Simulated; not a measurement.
# The gap of MgSiP2 (I-42d): a ladder of methods and an error budget, part 2 of 2

Wanted: the gap of MgSiP2 (I-42d) by functionals, hybrids and G0W0, carried to the basis limit, with what remains uncertain.

Density functionals, hybrids, G0W0, plane waves, PAW. Known limits of the many-body steps: not at the basis limit.

So far. Step 5 (Dielectric tensor): One over ε∞ averages 0.11, well under the quarter of exact exchange in PBE0, which by this rule of thumb may open the gap too far. Step 6 (G0W0, 4×4×4 mesh, 161 empty bands, screening to 57 eV …): The gap on the mesh goes from 1.15 eV to 1.64 eV, a correction of +0.49 eV. Between the two edge states, bare exchange in place of the xc potential would open the gap by 5.52 eV, and correlation takes back 5.04 eV.

In doubt: masses and optical values from hybrid runs of this build are listed as unsure (steps 9, 12), which bears on the screening that GW takes from such a start.

## 7. G0W0, 4×4×4 mesh, 456 empty bands, screening to 114 eV, PAW set soft_1 files

Level of this step: G0W0 on LDA, plane waves, PAW; PAW set soft_1.

Another rung: the empty bands reach about as high as the screening cutoff, so the two stay in balance.

The input, input.yaml:

```yaml
crystal:
  lattice:
    - [-2.8605, 2.8605, 5.0475]
    - [2.8605, -2.8605, 5.0475]
    - [2.8605, 2.8605, -5.0475]
  atoms:
    - { symbol: Mg, position: [0.5, 0.5, 0.0] }
    - { symbol: Mg, position: [0.25, 0.75, 0.5] }
    - { symbol: Si, position: [0.0, 0.0, 0.0] }
    - { symbol: Si, position: [0.75, 0.25, 0.5] }
    - { symbol: P, position: [0.375, 0.3328759086, 0.4578759086] }
    - { symbol: P, position: [0.6671240914, 0.125, 1.0421240914] }
    - { symbol: P, position: [0.875, 0.9171240914, 0.5421240914] }
    - { symbol: P, position: [0.0828759086, 0.625, -0.0421240914] }
kpoints:
  mp_grid: { grid: [4, 4, 4] }
hamiltonian:
  xc: lda
  pseudopotentials: { kind: paw, paw: { folder: soft_1 }, xc_functional: pbe }
scf:
  occupations: { method: fixed }
gw:
  n_empty_bands: 456
  ecut_chi: 114
  qp_bands: [v2, c2]
  qp_kpoints: band_edges
  screening: { model: contour_deformation }
```

Started as:

```console
$ dft run input.yaml --threads 24 --pin off --max-ram 110592MiB --backend cuda --events-out ev --progress --plain --runs-dir out --devices 1 --max-vram 157GiB
```

Numbers of over 12 decimals in the logs are rounded to 6 here.

Output:

```text
GPUs: using 1 of 1 available (devices: 1).
[...]
Crystal: 8 atoms, lattice volume = 165.204 Å³
Basis set: ecut = 420 eV, 3249 PW (Γ)
Bands: 32, of which v1, the nominal top of the filled ones, is band 24 counted from 1 (23 counted from 0)
Symmetry: 8 space group operations
[...]
k-points: 13 of 64 (time reversal used)
[...]
1    26      8.2657    -8.3551    -4.2522   -13.0940  0.7559     8.7562     8.7524  root
[...]
12    23      4.6180   -15.1318     1.6576   -12.9803  0.7407     4.1201     4.1242  root
    12    24      4.6180   -15.1318     1.6576   -12.9803  0.7407     4.1201     4.1242  root
    12    25      7.0495    -6.0666    -3.7119   -10.0697  0.7795     7.3418     7.3408  root
    12    26      7.0495    -6.0666    -3.7119   -10.0697  0.7795     7.3418     7.3408  root
[key lines of the parts left out:]
SCF converged after 8 iterations
Free energy (F): -7927.767105 eV
Fermi energy:    5.225601 eV
```

It took 7.6 s on 1 × NVIDIA GB200 with 24 threads of Arm Neoverse V2, shared host; peak memory 2.2 GiB.

Numbers from this step:

* bands summed: 480
* RPA ε∞ on this mesh (eigenvalues): 8.489, 8.489, 8.703
* plane waves in the screening matrix: 437
* G0W0 gap on the mesh: 1.841 eV
* k of the valence top: 0, 0, 0
* k of the conduction bottom: 0, 0, 0
* starting gap on the mesh: 1.153 eV
* least direct G0W0 gap on the computed points: 1.841 eV

Against the run with 4×4×4 mesh, 161 empty bands, screening to 57 eV, PAW set soft_1 files, the gap moves by +0.20 eV.

## 8. G0W0, 4×4×4 mesh, 982 empty bands, screening to 190 eV, PAW set soft_1 files

Edit input.yaml of step 7 so:

```diff
@@ -22,4 +22,4 @@
 gw:
-  n_empty_bands: 456
-  ecut_chi: 114
+  n_empty_bands: 982
+  ecut_chi: 190.0
   qp_bands: [v2, c2]
```

Output:

```text
GPUs: using 1 of 1 available (devices: 1).
[...]
Crystal: 8 atoms, lattice volume = 165.204 Å³
Basis set: ecut = 420 eV, 3249 PW (Γ)
Bands: 32, of which v1, the nominal top of the filled ones, is band 24 counted from 1 (23 counted from 0)
Symmetry: 8 space group operations
[...]
k-points: 13 of 64 (time reversal used)
[...]
SCF iter   1: F=—  HF=-7928.883053 eV  |F-HF|=—  |Δ(HF+E_count)|=         —  Δρ=4.28e-2  dr2=3.57e0  ethr=3.10e-3  ⟨swp⟩=5.7  Hψ=1807  notcnv=0  defer=68
[...]
SCF iter   8: F=-7927.767105 eV  HF=-7927.767105 eV  |F-HF|=4.37e-10  |Δ(HF+E_count)|=  7.84e-10  Δρ=1.81e-6  dr2=5.40e-9  ethr=2.08e-10  ⟨swp⟩=2.0  Hψ=780  notcnv=0
SCF 1 converged in 8 iterations: F = -7927.767105 eV  dr2 = 5.40e-9
[...]
G₀W₀ screening: q 1/13
[... further progress lines ...]
[...]
SCF converged after 8 iterations
Free energy (F): -7927.767105 eV
[...]
Internal energy: -7927.767105 eV  (E = F + TS)
E sigma→0 (E₀):  -7927.767105 eV
Fermi energy:    5.225601 eV
[...]
--- Band table (eV; the first three rows and the last of 13) ---
  k-point 0: bands = [... 20 lower, 3.4560, 4.9023, 4.9023, 5.2256, 6.3788, 7.4325, 7.9918, 8.9971, ... 4 higher]
  k-point 1: bands = [... 20 lower, 3.6923, 4.2088, 4.3445, 4.7224, 7.1770, 8.2657, 8.9197, 9.0631, ... 4 higher]
  k-point 2: bands = [... 20 lower, 4.3115, 4.3115, 4.8290, 4.8290, 7.4395, 7.4395, 8.4639, 8.4639, ... 4 higher]
  k-point 12: bands = [... 20 lower, 3.3165, 3.3165, 4.6180, 4.6180, 7.0495, 7.0495, 7.0931, 7.0931, ... 4 higher]
[...]
0    23      4.9023   -15.6362     1.2106   -13.8529  0.7496     4.3251     4.3296  root
     0    24      5.2256   -15.4421     1.1046   -13.7792  0.7501     4.6633     4.6673  root
     0    25      6.3788    -5.5055    -3.6435    -9.3671  0.7826     6.5974     6.5968  root
     0    26      7.4325    -6.1322    -3.9498   -10.4164  0.7779     7.7683     7.7669  root
     1    23      4.3445   -14.8811     1.3730   -12.9593  0.7430     3.7906     3.7958  root
     1    24      4.7224   -15.4003     1.3261   -13.4949  0.7460     4.1381     4.1431  root
     1    25      7.1770    -5.8632    -3.8784   -10.0036  0.7773     7.4398     7.4389  root
     1    26      8.2657    -8.3551    -4.3632   -13.0940  0.7554     8.6436     8.6414  root
     2    23      4.8290   -15.2835     1.3641   -13.3362  0.7439     4.2408     4.2460  root
     2    24      4.8290   -15.2835     1.3641   -13.3362  0.7439     4.2408     4.2460  root
     2    25      7.4395    -7.6348    -3.9912   -11.9547  0.7698     7.7695     7.7681  root
     2    26      7.4395    -7.6348    -3.9912   -11.9547  0.7698     7.7695     7.7681  root
     3    23      4.6292   -15.1411     1.2973   -13.2804  0.7464     4.0610     4.0658  root
     3    24      4.9408   -15.3025     1.2053   -13.5351  0.7480     4.3742     4.3786  root
     3    25      7.3493    -5.8890    -3.9042   -10.0273  0.7748     7.5841     7.5834  root
     3    26      8.0144    -7.1968    -4.0935   -11.5905  0.7655     8.3157     8.3144  root
     4    23      4.6212   -15.3273     1.4032   -13.3429  0.7433     4.0346     4.0399  root
     4    24      4.7740   -15.0795     1.3545   -13.1483  0.7441     4.1923     4.1974  root
     4    25      7.7610    -7.6247    -4.1023   -12.0413  0.7645     8.0766     8.0753  root
     4    26      7.9583    -7.5364    -4.1482   -12.0066  0.7642     8.2818     8.2803  root
     6    23      4.6540   -15.2340     1.3967   -13.2532  0.7437     4.0646     4.0700  root
     6    24      4.9389   -15.3476     1.2577   -13.5193  0.7467     4.3637     4.3684  root
     6    25      7.4303    -6.6914    -3.9630   -10.9389  0.7717     7.7157     7.7147  root
     6    26      7.5613    -7.0333    -4.0403   -11.3938  0.7711     7.8829     7.8816  root
[...]
10    23      4.5721   -15.2711     1.3884   -13.3047  0.7436     3.9889     3.9942  root
    10    24      4.9145   -15.0355     1.3045   -13.1549  0.7452     4.3334     4.3384  root
    10    25      7.4494    -7.0234    -4.0224   -11.3522  0.7695     7.7570     7.7558  root
    10    26      8.3042    -6.8928    -4.3057   -11.5335  0.7645     8.6409     8.6392  root
    12    23      4.6180   -15.1318     1.5472   -12.9803  0.7400     4.0075     4.0138  root
    12    24      4.6180   -15.1318     1.5472   -12.9803  0.7400     4.0075     4.0138  root
    12    25      7.0495    -6.0666    -3.7807   -10.0697  0.7791     7.2726     7.2720  root
    12    26      7.0495    -6.0666    -3.7807   -10.0697  0.7791     7.2726     7.2720  root
```

It took 27 s on 1 × NVIDIA GB200 with 24 threads; peak memory 3.8 GiB; 87 s of CPU time.

This step gave:

- bands summed: 1006
- RPA ε∞ on this mesh (eigenvalues): 8.489, 8.489, 8.702
- plane waves in the screening matrix: 1023
- q-points in the mesh: 64
- G0W0 gap on the mesh: 1.930 eV
- k of the valence top: 0, 0, 0
- k of the conduction bottom: 0, 0, 0
- starting gap on the mesh: 1.153 eV
- Z at the valence top: 0.7501
- Z at the conduction bottom: 0.7826
- least direct G0W0 gap on the computed points: 1.930 eV

Against the run with 4×4×4 mesh, 456 empty bands, screening to 114 eV, PAW set soft_1 files, the gap moves by +0.09 eV.

Limits: finite bands, cutoff and mesh. v1 is the top filled band, c1 the lowest empty one. Levels before and after the correction, in eV, zero at the valence-band top of each column:

|  | conduction bottom | valence top |
| --- | --- | --- |
| Kohn-Sham | 1.15 | 0.00 |
| G0W0 | 1.93 | 0.00 |

|  | level | occupation | energy (eV) |
| --- | --- | --- | --- |
| Kohn-Sham | Γ v2 | 2 | -0.323 |
| Kohn-Sham | Γ v1 | 2 | 0.000 |
| Kohn-Sham | Γ c1 | 0 | 1.153 |
| Kohn-Sham | Γ c2 | 0 | 2.207 |
| G0W0 | Γ v2 | 2 | -0.338 |
| G0W0 | Γ v1 | 2 | 0.000 |
| G0W0 | Γ c1 | 0 | 1.930 |
| G0W0 | Γ c2 | 0 | 3.100 |

The parts of the quasiparticle energy at the two band edges (eV; QP = start + Σx + Σc − Vxc):

| run | edge | start | Σx | Σc | Vxc | Z | QP |
| --- | --- | --- | --- | --- | --- | --- | --- |
| 185 bands | valence top | 5.23 | -15.44 | 1.61 | -13.78 | 0.76 | 5.17 |
| 185 bands | conduction bottom | 6.38 | -5.51 | -3.43 | -9.37 | 0.78 | 6.81 |
| 480 bands | valence top | 5.23 | -15.44 | 1.25 | -13.78 | 0.75 | 4.81 |
| 480 bands | conduction bottom | 6.38 | -5.51 | -3.59 | -9.37 | 0.78 | 6.65 |
| 1006 bands | valence top | 5.23 | -15.44 | 1.10 | -13.78 | 0.75 | 4.67 |
| 1006 bands | conduction bottom | 6.38 | -5.51 | -3.64 | -9.37 | 0.78 | 6.60 |

## 9. G0W0@HSE06, 4×4×4 mesh, 456 empty bands, screening to 114 eV, PAW set soft_1 files

One-shot GW remembers its start. Another functional's orbitals and levels show by how much. Bands and cutoff differ from the step before, so it is read against an earlier run that matches them.

This step: G0W0 on HSE06, plane waves, PAW; PAW set soft_1.

Edit input.yaml of step 8 so:

```diff
@@ -17,4 +17,4 @@
 hamiltonian:
-  xc: lda
-  pseudopotentials: { kind: paw, paw: { folder: soft_1 }, xc_functional: pbe }
+  xc: hse06
+  pseudopotentials: { kind: paw, paw: { folder: soft_1 } }
 scf:
@@ -22,4 +22,4 @@
 gw:
-  n_empty_bands: 982
-  ecut_chi: 190.0
+  n_empty_bands: 456
+  ecut_chi: 114
   qp_bands: [v2, c2]
```

Output:

```text
GPUs: using 1 of 1 available (devices: 1).
[...]
Crystal: 8 atoms, lattice volume = 165.204 Å³
Basis set: ecut = 420 eV, 3249 PW (Γ)
Bands: 32, of which v1, the nominal top of the filled ones, is band 24 counted from 1 (23 counted from 0)
Symmetry: 8 space group operations
[...]
k-points: 13 of 64 (time reversal used)
[...]
1    24      4.4107   -15.5197     1.4240   -13.8063  0.7768     4.1203     4.1212  root
     1    25      7.7555    -5.6023    -3.6301    -9.2521  0.8042     7.7752     7.7752  root
     1    26      8.9800    -7.9691    -4.0146   -12.0952  0.7860     9.0916     9.0914  root
[...]
12    23      4.2641   -15.2411     1.5980   -13.3428  0.7718     3.9627     3.9638  root
    12    24      4.2641   -15.2411     1.5980   -13.3428  0.7718     3.9627     3.9638  root
    12    25      7.5922    -5.7775    -3.5661    -9.3540  0.8056     7.6026     7.6026  root
    12    26      7.5922    -5.7775    -3.5661    -9.3540  0.8056     7.6026     7.6026  root
```

Run time: 25 s. Hardware: 1 × NVIDIA GB200 with 24 threads; peak memory 2.1 GiB.

This step gave:

```
bands summed                                 : 480
RPA ε∞ on this mesh (eigenvalues)            : 6.292, 6.292, 6.416
plane waves in the screening matrix          : 437
G0W0 gap on the mesh                         : 2.220 eV
k of the valence top                         : 0, 0, 0
k of the conduction bottom                   : 0, 0, 0
starting gap on the mesh                     : 1.933 eV
least direct G0W0 gap on the computed points : 2.220 eV
```

Against the run with 4×4×4 mesh, 456 empty bands, screening to 114 eV, PAW set soft_1 files on LDA, the gap moves by +0.38 eV, while the start moved by +0.78 eV.

## 10. G0W0@LDA, 4×4×4 mesh, 456 empty bands, screening to 114 eV, plasmon pole, PAW set soft_1 files

A plasmon pole stands in for the full frequency dependence of the screening; this run shows what that costs in accuracy.

This step: G0W0 on LDA, plane waves, PAW; PAW set soft_1.

Edit input.yaml of step 9 so:

```diff
@@ -17,4 +17,4 @@
 hamiltonian:
-  xc: hse06
-  pseudopotentials: { kind: paw, paw: { folder: soft_1 } }
+  xc: lda
+  pseudopotentials: { kind: paw, paw: { folder: soft_1 }, xc_functional: pbe }
 scf:
@@ -26,2 +26,2 @@
   qp_kpoints: band_edges
-  screening: { model: contour_deformation }
+  screening: { model: godby_needs }
```

Output:

```text
GPUs: using 1 of 1 available (devices: 1).
[...]
Crystal: 8 atoms, lattice volume = 165.204 Å³
Basis set: ecut = 420 eV, 3249 PW (Γ)
Bands: 32, of which v1, the nominal top of the filled ones, is band 24 counted from 1 (23 counted from 0)
Symmetry: 8 space group operations
[...]
k-points: 13 of 64 (time reversal used)
[...]
1    26      8.2657    -8.3551    -4.2195   -13.0940  0.7703     8.7874     8.7851  root
[...]
12    23      4.6180   -15.1318     1.6706   -12.9803  0.7578     4.1354     4.1372  root
    12    24      4.6180   -15.1318     1.6706   -12.9803  0.7578     4.1354     4.1372  root
    12    25      7.0495    -6.0666    -3.7086   -10.0697  0.7890     7.3448     7.3442  root
    12    26      7.0495    -6.0666    -3.7086   -10.0697  0.7890     7.3448     7.3442  root
[key lines of the parts left out:]
SCF converged after 8 iterations
Free energy (F): -7927.767105 eV
Fermi energy:    5.225601 eV
```

Wall time 8.6 s (1 × NVIDIA GB200 with 24 threads); peak memory 2.9 GiB.

Numbers from this step:

| Item | Value |
| --- | --- |
| bands summed | 480 |
| plasmon-pole fit frequency | 20.02 eV |
| RPA ε∞ on this mesh (eigenvalues) | 8.489, 8.489, 8.703 |
| plane waves in the screening matrix | 437 |
| G0W0 gap on the mesh | 1.802 eV |
| k of the valence top | 0, 0, 0 |
| k of the conduction bottom | 0, 0, 0 |
| starting gap on the mesh | 1.153 eV |
| least direct G0W0 gap on the computed points | 1.802 eV |

Against the run with 4×4×4 mesh, 456 empty bands, screening to 114 eV, PAW set soft_1 files, the gap moves by −0.04 eV.

## 11. G0W0@LDA, 4×4×4 mesh, 456 empty bands, screening to 114 eV, hard PAW files

Other atomic data (hard PAW) test the pseudisation: the cutoff goes from 420 to 620 eV, with the same valence electrons.

This step: G0W0 on LDA, plane waves, PAW.

Edit input.yaml of step 10 so:

```diff
@@ -18,3 +18,3 @@
   xc: lda
-  pseudopotentials: { kind: paw, paw: { folder: soft_1 }, xc_functional: pbe }
+  pseudopotentials: { kind: paw, source: dft }
 scf:
@@ -26,2 +26,2 @@
   qp_kpoints: band_edges
-  screening: { model: godby_needs }
+  screening: { model: contour_deformation }
```

Output:

```text
GPUs: using 1 of 1 available (devices: 1).
[...]
Crystal: 8 atoms, lattice volume = 165.204 Å³
Basis set: ecut = 620 eV, 5753 PW (Γ)
Bands: 32, of which v1, the nominal top of the filled ones, is band 24 counted from 1 (23 counted from 0)
Symmetry: 8 space group operations
[...]
k-points: 13 of 64 (time reversal used)
[...]
1    26      8.2758    -8.3431    -4.2546   -13.0835  0.7559     8.7654     8.7616  root
[...]
12    23      4.6268   -15.1272     1.6636   -12.9793  0.7409     4.1386     4.1425  root
    12    24      4.6268   -15.1272     1.6636   -12.9793  0.7409     4.1386     4.1425  root
    12    25      7.0591    -6.0465    -3.7177   -10.0588  0.7795     7.3548     7.3538  root
    12    26      7.0591    -6.0465    -3.7177   -10.0588  0.7795     7.3548     7.3538  root
[key lines of the parts left out:]
SCF converged after 8 iterations
Free energy (F): -7927.711130 eV
Fermi energy:    5.233468 eV
```

Run time: 9.7 s. Hardware: 1 × NVIDIA GB200 with 24 threads; peak memory 2.6 GiB.

Numbers from this step:

* bands summed: 480
* RPA ε∞ on this mesh (eigenvalues): 8.485, 8.485, 8.699
* plane waves in the screening matrix: 437
* G0W0 gap on the mesh: 1.830 eV
* k of the valence top: 0, 0, 0
* k of the conduction bottom: 0, 0, 0
* starting gap on the mesh: 1.155 eV
* least direct G0W0 gap on the computed points: 1.830 eV

Against the run with 4×4×4 mesh, 456 empty bands, screening to 114 eV, PAW set soft_1 files, the gap moves by −0.011 eV.

## 12. G0W0@PBE0, 4×4×4 mesh, 456 empty bands, screening to 114 eV, PAW set soft_1 files

This step: G0W0 on PBE0, plane waves, PAW; PAW set soft_1.

Edit input.yaml of step 11 so:

```diff
@@ -17,4 +17,4 @@
 hamiltonian:
-  xc: lda
-  pseudopotentials: { kind: paw, source: dft }
+  xc: pbe0
+  pseudopotentials: { kind: paw, paw: { folder: soft_1 } }
 scf:
```

Output:

```text
GPUs: using 1 of 1 available (devices: 1).
[...]
Crystal: 8 atoms, lattice volume = 165.204 Å³
Basis set: ecut = 420 eV, 3249 PW (Γ)
Bands: 32, of which v1, the nominal top of the filled ones, is band 24 counted from 1 (23 counted from 0)
Symmetry: 8 space group operations
[...]
k-points: 13 of 64 (time reversal used)
[...]
1    24      4.0481   -15.5518     1.3378   -14.1904  0.7918     4.0245     4.0245  root
     1    25      8.0863    -5.5800    -3.5391    -8.9056  0.8170     7.8732     7.8728  root
     1    26      9.3279    -7.9457    -3.9136   -11.7385  0.8000     9.2072     9.2070  root
[...]
12    23      3.8979   -15.2579     1.5023   -13.7154  0.7876     3.8576     3.8577  root
    12    24      3.8979   -15.2579     1.5023   -13.7154  0.7876     3.8576     3.8577  root
    12    25      7.9163    -5.7471    -3.4834    -9.0107  0.8182     7.6969     7.6964  root
    12    26      7.9163    -5.7471    -3.4834    -9.0107  0.8182     7.6969     7.6964  root
```

Elapsed: 24 s, on 1 × NVIDIA GB200 with 24 threads; peak memory 2.1 GiB.

Numbers from this step:

- bands summed: 480
- RPA ε∞ on this mesh (eigenvalues): 5.650, 5.650, 5.741
- plane waves in the screening matrix: 437
- G0W0 gap on the mesh: 2.397 eV
- k of the valence top: 0, 0, 0
- k of the conduction bottom: 0, 0, 0
- starting gap on the mesh: 2.601 eV
- least direct G0W0 gap on the computed points: 2.397 eV

Against the run with 4×4×4 mesh, 456 empty bands, screening to 114 eV, PAW set soft_1 files on HSE06, the gap moves by +0.18 eV, while the start moved by +0.67 eV.

## 13. The ladder

Times are wall times on 1 × NVIDIA GB200 with 24 threads of Arm Neoverse V2, shared host, good to a factor of about two. G0W0 rows are gaps on the mesh, lowered by the amount that the mesh misses the start's edges, a rough step that assumes the same correction there.

| level | gap (eV) | least direct gap (eV) | time |
| --- | --- | --- | --- |
| LDA | 1.15 | 1.15 | 1.9 s |
| HSE06 | 1.93 | 1.93 | 5.1 s |
| PBE0 | 2.60 | 2.60 | 5.5 s |
| G0W0@LDA (161 empty bands) | 1.64 | - | 3.6 s |
| G0W0@LDA (456 empty bands) | 1.84 | - | 7.6 s |
| G0W0@LDA (982 empty bands) | 1.93 | - | 27 s |
| G0W0@HSE06 (456 empty bands) | 2.22 | - | 25 s |
| G0W0@LDA (456 empty bands, plasmon pole) | 1.80 | - | 8.6 s |
| G0W0@LDA (456 empty bands, hard PAW) | 1.83 | - | 9.7 s |
| G0W0@PBE0 (456 empty bands) | 2.40 | - | 24 s |

## 14. Adding up the best estimate

| term | eV | running total (eV) |
| --- | --- | --- |
| G0W0 on the mesh, top rung | 1.930 | 1.930 |
| to the limit, by a line in one over the bands through the two top rungs | +0.080 | 2.010 |

Changes that are not added in, each against a run with equal bands and cutoff:

| change | eV |
| --- | --- |
| start HSE06 | +0.38 |
| plasmon pole in place of full frequency | −0.04 |
| hard PAW files | −0.01 |
| start PBE0 | +0.56 |

## 15. Outcome

```yaml
lda_gap: 1.15 eV, direct
hse06: 1.93 eV
pbe0: 2.60 eV
g0w0_top_rung_on_the_mesh: 1.93 eV
best_estimate_g0w0_lda: 2.01 eV
gw_settings_of_the_top_rung: 4×4×4 mesh, 982 empty bands, screening to 190 eV, PAW set soft_1 files
known_limits: one-shot GW, static lattice; one k mesh, untested
```

**Reading.** The best estimate for G0W0@LDA is 2.01 eV, direct on the mesh, against 1.15 eV at the start. The pair of rungs below gives a limit −0.04 eV away. Of the changes left open the largest, +0.56 eV, comes from starting at PBE0. Among the functionals HSE06 comes nearest: −0.08 eV from the estimate. That ranking leans on the start chosen for G0W0. The RPA ε∞ on the GW mesh averages 8.6 against 9.0 from perturbation theory, which takes a denser mesh of its own and holds the xc response as well. All runs took 2.1 min, 84 % of it in G0W0. Against experiment, by the best estimate: the gap of 2.01 eV lies −0.33 eV from the measured 2.34 eV (optical, 2022). An exciton line or allowed optical edge lies below the quasiparticle gap by the binding energy; a forbidden edge can push the onset above it. The calculation has static nuclei and no excitons; a measured gap holds zero-point and thermal motion, which mostly lowers it. Against the values above the computed gap that would widen the miss. An edge that is forbidden or weak in absorption could explain it, and so could too strong a screening: the start's gap is only 1.15 eV, and one shot does not repair that. Since the estimate itself misses experiment by 0.33 eV, nearness to it is no verdict on a functional.

[Paths, hosts, dates, memory and timing lines, banners, echoed tables and standing remarks are left out of the program output.]

[Logs are printed without paths, hosts, clocks, repeated set-up lines and the standing remarks that a program may print on its own settings, such as how far it seeks lower states.]

[Runs of the session that timed out or met a known fault of the program may be left out.]

[Cells called generated may have been cut or substituted from an entry of the Crystallography Open Database or the Materials Project.]

[Hosts, paths, dates, database ids (printed as entryN), source tags and the programs' standing remarks are cut or masked in the printed files.]
